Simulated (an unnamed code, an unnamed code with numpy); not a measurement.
# Carriers in NaCl, part 2 of 2

Aim: where do the bands of NaCl have their extrema, how heavy are electrons and holes, and what Seebeck coefficient follows?

unnamed code; DFT PBE, scalar-relativistic, plane waves, PAW.

So far, gap on the ground-state mesh (eV): step 2 (a first look on a coarse mesh) 5.15.

The database entry behind the starting cell differs from later determinations by our own check (an axis about 0.4 % short against later determinations), so it need not match the best structure at ambient conditions.

## (5) Effective masses

The curvature is taken from levels at small steps around each extremum, in 13 directions and at two step lengths.

Contents of input.yaml:

```yaml
crystal:
  lattice:
    - [0.0, 2.81, 2.81]
    - [2.81, 0.0, 2.81]
    - [2.81, 2.81, 0.0]
  atoms:
    - { symbol: Na, position: [0.0, 0.0, 0.0] }
    - { symbol: Cl, position: [0.5, 0.5, 0.5] }
kpoints:
  mp_grid: { grid: [8, 8, 8] }
hamiltonian:
  xc: pbe
scf:
  occupations: { method: gaussian, width: 0.01 }
  n_extra_bands: 8
output:
  eigenvalues: true
  eigenstates:
    kpoints:
      - [0.0, 0.0, 0.0]
      - [0.0, 0.003577803, 0.003577803]
      - [0.003577803, 0.0, 0.003577803]
      - [0.003577803, 0.003577803, 0.0]
      - [0.002529889, 0.002529889, 0.005059778]
      - [-0.002529889, 0.002529889, 0.0]
      - [0.002529889, 0.005059778, 0.002529889]
      - [-0.002529889, 0.0, 0.002529889]
      [... 98 more points cut here ...]
checkpoint:
  read: start.run
  write: ck
  compress: false
  write_wavefunctions: false
  write_every: 100000
```

Run with:

```
dft run input.yaml --threads 8 --pin off --max-ram 16384MiB --backend cpu --events-out ev --progress --plain --runs-dir out
```

Numbers of over 12 decimals in the logs are rounded to 6 here.

The program printed:

```text
[...]
Crystal: 2 atoms, lattice volume = 44.376 Å³
Basis set: ecut = 420 eV, 893 PW (Γ)
Bands: 16, of which v1, the nominal top of the filled ones, is band 8 counted from 1 (7 counted from 0)
Symmetry: 48 space group operations
[...]
k-points: 29 of 512
[...]
SCF iter   3: F=-2569.549272 eV  HF=-2569.549272 eV  |F-HF|=1.54e-10  |Δ(HF+E_count)|=   1.05e-9  Δρ=1.43e-6  dr2=7.83e-10  ethr=2.89e-11  ⟨swp⟩=1.0  Hψ=1160  notcnv=0
SCF 1 converged in 3 iterations: F = -2569.549272 eV  dr2 = 7.83e-10
[...]
SCF converged after 3 iterations
Free energy (F): -2569.549272 eV
[...]
Internal energy: -2569.549272 eV  (E = F + TS)
E sigma→0 (E₀):  -2569.549272 eV
Fermi energy:    3.760876 eV
[...]
--- Band table (eV; the first three rows and the last of 29) ---
  k-point 0: bands = [... 4 lower, -11.4939, 1.1864, 1.1864, 1.1864, 6.3353, 12.2295, 12.2295, 12.2295, ... 4 higher]
  k-point 1: bands = [... 4 lower, -11.4458, 0.8125, 1.1449, 1.1449, 6.8351, 11.7129, 12.4212, 12.4212, ... 4 higher]
  k-point 2: bands = [... 4 lower, -11.3266, 0.0740, 1.0479, 1.0479, 7.8095, 11.1868, 12.5118, 12.5118, ... 4 higher]
  k-point 28: bands = [... 4 lower, -11.0832, -0.0194, -0.0194, 0.4214, 10.0276, 10.8854, 10.8854, 12.5502, ... 4 higher]
```

The job ended after 0.98 s (8 threads of Arm Neoverse N1, shared host; peak memory 0.36 GiB; 5.5 s of CPU time).

This step gave:

```yaml
gap: 5.149 eV
least_direct_gap_at_the_extrema: 5.149 eV
```

Principal masses from central differences at 0.008 and 0.03 1/Å; none where several bands meet, where no mass tensor could be fitted or where the gap at the point is too small for a parabola. Band extrema:

```csv
band,point,k1,k2,k3,valleys in the zone,degeneracy,E - E_VBM (eV),direct gap there (eV),m1 (m_e),m2 (m_e),m3 (m_e),DOS mass of one valley (m_e),conductivity mass (m_e),non-parabolicity (1/eV)
conduction,Γ,0,0,0,1,1,5.149,5.149,0.398,0.398,0.398,0.398,0.398,-
valence,Γ,0,0,0,1,3,0,5.149,-,-,-,-,-,-
```

Cartesian directions of the cell. Directional masses, by row:

```
      band  point  branch from the edge  offset from the edge (eV)  m along 100 (m_e)  m along 010 (m_e)  m along 001 (m_e)  m along 110 (m_e)  m along 101 (m_e)  m along 011 (m_e)  m along 111 (m_e)
conduction      Γ                     1                          0              0.398              0.398              0.398              0.398              0.398              0.398              0.398
   valence      Γ                     1                          0                2.8                2.8                2.8                8.5                8.5                8.5               5.06
   valence      Γ                     2                          0                2.8                2.8                2.8               2.79               2.79               2.79               5.06
   valence      Γ                     3                          0              0.631              0.631              0.631              0.547              0.547              0.547              0.524
```

Band alignment, in eV, zero at the valence-band maximum:

```
              energy (eV)
conduction Γ         5.15
   valence Γ         0.00
   valence Γ         0.00
   valence Γ         0.00
```

The refined gap is 5.149 eV, within a few meV of the value on the ground-state mesh. The valence top is threefold here, which spin–orbit coupling would split.

## (6) Boltzmann transport at constant relaxation time

Boltzmann transport with one relaxation time: doping only moves the chemical potential, and τ drops out of the Seebeck and Hall coefficients.

This step: DFT PBE, scalar-relativistic, plane waves, PAW (unnamed code with numpy post-processing).

Numbers from this step:

```
hole density-of-states mass at 300 K     : 7.42 m_e, all valleys
electron density-of-states mass at 300 K : 0.402 m_e, all valleys; rough where light
gap used                                 : 5.149 eV
```

Rigid bands, constant relaxation time; rows that the mesh does not resolve are left out; x, y and z agree. Transport, by row, the first 40 of 48 rows:

| T (K) | doping (cm^-3, + holes) | mu - E_VBM (eV) | S x (uV/K) | sigma/tau x (1/(Ω m s)) | kappa_e/tau x (W/(m K s)) | S² sigma/tau x (W/(m K² s)) | R_H, B along z (cm³/C) | Lorenz number (1e-8 V²/K²) | conductivity mass (m_e) | minority/majority carriers | mean S with tau ~ 1/DOS (uV/K) |
| --- | --- | --- | --- | --- | --- | --- | --- | --- | --- | --- | --- |
| 300 | -1.00e21 | 5.927 | -13.5 | 5.17e19 | 3.76e14 | 9.36e9 | -0.00623 | 2.43 | 0.545 | 1.40e-100 | -4.4 |
| 300 | -3.00e20 | 5.527 | -28.2 | 1.82e19 | 1.31e14 | 1.45e10 | -0.0208 | 2.4 | 0.465 | 2.40e-93 | -16 |
| 300 | -1.00e20 | 5.335 | -56 | 6.54e18 | 4.51e13 | 2.05e10 | -0.0624 | 2.3 | 0.431 | 1.20e-89 | -33.1 |
| 300 | -3.00e19 | 5.228 | -113.6 | 2.02e18 | 1.28e13 | 2.61e10 | -0.208 | 2.11 | 0.418 | 2.50e-87 | -81.1 |
| 300 | -1.00e19 | 5.174 | -188.4 | 6.84e17 | 4.03e12 | 2.43e10 | -0.624 | 1.96 | 0.412 | 6.10e-86 | -146 |
| 300 | -3.00e18 | 5.133 | -284.1 | 2.07e17 | 1.17e12 | 1.67e10 | -2.08 | 1.88 | 0.409 | 9.70e-85 | -234.9 |
| 300 | -1.00e18 | 5.102 | -376.3 | 6.90e16 | 3.85e11 | 9.77e9 | -6.23 | 1.86 | 0.408 | 9.80e-84 | -324.7 |
| 300 | -1.00e17 | 5.042 | -573.7 | 6.90e15 | 3.83e10 | 2.27e9 | -62.3 | 1.85 | 0.408 | 1.00e-81 | -520.9 |
| 300 | 1.00e17 | 0.2205 | 954.7 | 9.07e14 | 5.06e9 | 8.27e8 | 72.1 | 1.86 | 3.11 | 1.00e-81 | 905.1 |
| 300 | 1.00e18 | 0.161 | 756.3 | 9.07e15 | 5.06e10 | 5.19e9 | 7.21 | 1.86 | 3.11 | 1.00e-83 | 706.7 |
| 300 | 3.00e18 | 0.1326 | 661.7 | 2.72e16 | 1.52e11 | 1.19e10 | 2.4 | 1.86 | 3.11 | 1.10e-84 | 612.1 |
| 300 | 1.00e19 | 0.1013 | 558 | 9.07e16 | 5.07e11 | 2.83e10 | 0.721 | 1.86 | 3.11 | 1.00e-85 | 508.5 |
| 300 | 3.00e19 | 0.0726 | 463.6 | 2.72e17 | 1.52e12 | 5.85e10 | 0.24 | 1.86 | 3.11 | 1.10e-86 | 414.3 |
| 300 | 1.00e20 | 0.0403 | 360.8 | 9.07e17 | 5.10e12 | 1.18e11 | 0.0718 | 1.88 | 3.11 | 9.60e-88 | 312.2 |
| 300 | 3.00e20 | 0.0085 | 269 | 2.72e18 | 1.56e13 | 1.97e11 | 0.0238 | 1.91 | 3.11 | 9.40e-89 | 221.7 |
| 300 | 1.00e21 | -0.0339 | 174.9 | 8.98e18 | 5.41e13 | 2.75e11 | 0.00699 | 2.01 | 3.14 | 5.50e-90 | 130.8 |
| 600 | -1.00e21 | 5.923 | -26.9 | 5.14e19 | 7.40e14 | 3.71e10 | -0.00623 | 2.4 | 0.548 | 2.80e-50 | -10.1 |
| 600 | -3.00e20 | 5.521 | -55.7 | 1.80e19 | 2.49e14 | 5.59e10 | -0.0208 | 2.3 | 0.469 | 2.20e-46 | -31.5 |
| 600 | -1.00e20 | 5.324 | -105.2 | 6.43e18 | 8.18e13 | 7.11e10 | -0.0625 | 2.12 | 0.438 | 3.00e-44 | -69.8 |
| 600 | -3.00e19 | 5.202 | -185.5 | 1.98e18 | 2.32e13 | 6.83e10 | -0.208 | 1.95 | 0.426 | 1.10e-42 | -141.6 |
| 600 | -1.00e19 | 5.127 | -272.1 | 6.68e17 | 7.54e12 | 4.95e10 | -0.625 | 1.88 | 0.422 | 1.40e-41 | -224.2 |
| 600 | -3.00e18 | 5.058 | -372.8 | 2.01e17 | 2.23e12 | 2.80e10 | -2.08 | 1.85 | 0.42 | 1.70e-40 | -322.9 |
| 600 | -1.00e18 | 4.999 | -466.6 | 6.71e16 | 7.42e11 | 1.46e10 | -6.25 | 1.84 | 0.42 | 1.60e-39 | -416.1 |
| 600 | -1.00e17 | 4.879 | -664.7 | 6.71e15 | 7.41e10 | 2.97e9 | -62.4 | 1.84 | 0.42 | 1.60e-37 | -613.8 |
| 600 | 1.00e17 | 0.4992 | 1050 | 8.57e14 | 9.39e9 | 9.45e8 | 67.2 | 1.83 | 3.29 | 1.60e-37 | 991.4 |
| 600 | 1.00e18 | 0.3802 | 851.7 | 8.57e15 | 9.39e10 | 6.22e9 | 6.72 | 1.83 | 3.29 | 1.60e-39 | 793 |
| 600 | 3.00e18 | 0.3233 | 757 | 2.57e16 | 2.82e11 | 1.47e10 | 2.24 | 1.83 | 3.29 | 1.80e-40 | 698.3 |
| 600 | 1.00e19 | 0.261 | 653.3 | 8.57e16 | 9.39e11 | 3.66e10 | 0.672 | 1.83 | 3.29 | 1.60e-41 | 594.6 |
| 600 | 3.00e19 | 0.204 | 558.8 | 2.57e17 | 2.82e12 | 8.02e10 | 0.224 | 1.83 | 3.29 | 1.80e-42 | 500.1 |
| 600 | 1.00e20 | 0.141 | 455.4 | 8.56e17 | 9.40e12 | 1.78e11 | 0.0671 | 1.83 | 3.29 | 1.60e-43 | 396.8 |
| 600 | 3.00e20 | 0.0821 | 362 | 2.56e18 | 2.82e13 | 3.36e11 | 0.0223 | 1.84 | 3.3 | 1.70e-44 | 303.6 |
| 600 | 1.00e21 | 0.0125 | 262.2 | 8.46e18 | 9.46e13 | 5.82e11 | 0.00661 | 1.86 | 3.33 | 1.30e-45 | 204.7 |
| 900 | -1.00e21 | 5.916 | -40.1 | 5.10e19 | 1.08e15 | 8.22e10 | -0.00624 | 2.34 | 0.552 | 2.30e-33 | -15.5 |
| 900 | -3.00e20 | 5.51 | -81.6 | 1.78e19 | 3.52e14 | 1.18e11 | -0.0209 | 2.2 | 0.475 | 1.50e-30 | -48 |
| 900 | -1.00e20 | 5.303 | -144.4 | 6.31e18 | 1.14e14 | 1.31e11 | -0.0626 | 2.01 | 0.447 | 6.30e-29 | -102 |
| 900 | -3.00e19 | 5.16 | -233.7 | 1.94e18 | 3.31e13 | 1.06e11 | -0.209 | 1.89 | 0.436 | 1.30e-27 | -185.4 |
| 900 | -1.00e19 | 5.06 | -323.8 | 6.51e17 | 1.09e13 | 6.83e10 | -0.626 | 1.85 | 0.433 | 1.40e-26 | -273.2 |
| 900 | -3.00e18 | 4.961 | -425.8 | 1.96e17 | 3.24e12 | 3.55e10 | -2.08 | 1.84 | 0.431 | 1.70e-25 | -374.4 |
| 900 | -1.00e18 | 4.875 | -520 | 6.54e16 | 1.08e12 | 1.77e10 | -6.25 | 1.83 | 0.431 | 1.60e-24 | -468.3 |
| 900 | -1.00e17 | 4.695 | -718.2 | 6.54e15 | 1.08e11 | 3.37e9 | -62.5 | 1.83 | 0.431 | 1.60e-22 | -666.3 |

Mean of the diagonal. Table of Seebeck coefficient by p-type doping:

```
p-type doping (cm^-3)  300 K (μV/K)  600 K (μV/K)  900 K (μV/K)
               1.0e17           955          1050          1104
               1.0e18           756           852           905
               3.0e18           662           757           810
               1.0e19           558           653           707
               3.0e19           464           559           612
               1.0e20           361           455           509
               3.0e20           269           362           414
               1.0e21           175           262           313
```

Density of states against energy, zero at the valence-band maximum; read off at these points:

energy (eV), density of states (states/eV/cell) and a bar:
```
    -1.40       2.72 ############
    -1.20       1.24 ######
    -1.00       2.00 #########
    -0.80       2.41 ###########
    -0.60       5.19 #######################
    -0.40       6.17 ############################
    -0.30       6.68 ##############################
    -0.20       3.81 #################
     0.00       0.40 ##
     0.20       0.00 
     0.40       0.00 
     0.60       0.00 
     0.80       0.00 
     1.00       0.00 
     1.20       0.00 
     1.40       0.00 
     1.60       0.00 
     1.80       0.00 
     2.00       0.00 
     2.20       0.00 
     2.40       0.00 
     2.60       0.00 
     2.80       0.00 
     3.00       0.00 
     3.20       0.00 
     3.40       0.00 
     3.60       0.00 
     3.80       0.00 
     4.00       0.00 
     4.20       0.00 
     4.40       0.00 
     4.60       0.00 
     4.80       0.00 
     5.00       0.00 
     5.20       0.02 
     5.40       0.04 
     5.60       0.06 
     5.80       0.08 
     6.00       0.11 
     6.20       0.13 #
     6.40       0.17 #
     6.60       0.20 #
```

Settings: bands on 16×16×16 points, 940 star functions (5 a point), sums on 99×99×99; no shift of the gap.

The thermal density-of-states mass of electrons, 0.40 mₑ, agrees with 0.40 mₑ from the curvature and the valley count.

## (7) What came out

* gap: 5.149 eV, direct
* valence-band maximum: Γ
* conduction-band minimum: Γ
* electron masses (mₑ): 0.398, 0.398, 0.398
* hole masses along [100], from the top branch down (mₑ): 2.8, 2.8, 0.631
* hole masses along [111], from the top branch down (mₑ): 5.06, 5.06, 0.524
* Seebeck coefficient at 300 K, n-type 1e19 cm⁻³ (x, y, z): -188, -188, -188 µV/K
* Seebeck coefficient at 300 K, p-type 1e19 cm⁻³ (x, y, z): 558, 558, 558 µV/K

NaCl has a direct gap of 5.15 eV at this level, from Γ to Γ, with conductivity masses of 0.40 mₑ (from the curvature) for electrons and 3.1 mₑ (thermal average) for holes. The conduction valley is nearly isotropic. The valence top is 3-fold degenerate, so holes have several branches whose masses depend on direction. At 1e20 cm⁻³ and 300 K the power factor over τ is larger for holes, by a factor of 5.8; equal relaxation times are assumed, which favours heavy bands. Between 1e17 and 1e18 cm⁻³ the Seebeck coefficient of holes falls by 198 µV/K, the (k/e) ln 10 = 198 µV/K a decade of a non-degenerate gas. Holes in wide-gap halides tend to trap themselves and hop, and such crystals are hard to dope, so the p-type rows are formal. Semilocal functionals usually give gaps that are too small, and light masses that are too light along with them. The cell is held at the given size, where this functional leaves a pressure of 1.0 GPa; gaps, masses and elastic constants belong to that cell. Without spin–orbit coupling the valence top is threefold; the coupling would split off one band and change the heavy-hole masses.

[Launcher and loader lines and one remark on files are left out of these logs.]

[Logs are printed without paths, hosts, clocks, repeated set-up lines and the standing remarks that a program may print on its own settings, such as how far it seeks lower states.]

[Hosts, paths, dates, database ids (printed as entryN), source tags and the programs' standing remarks are cut or masked in the printed files.]
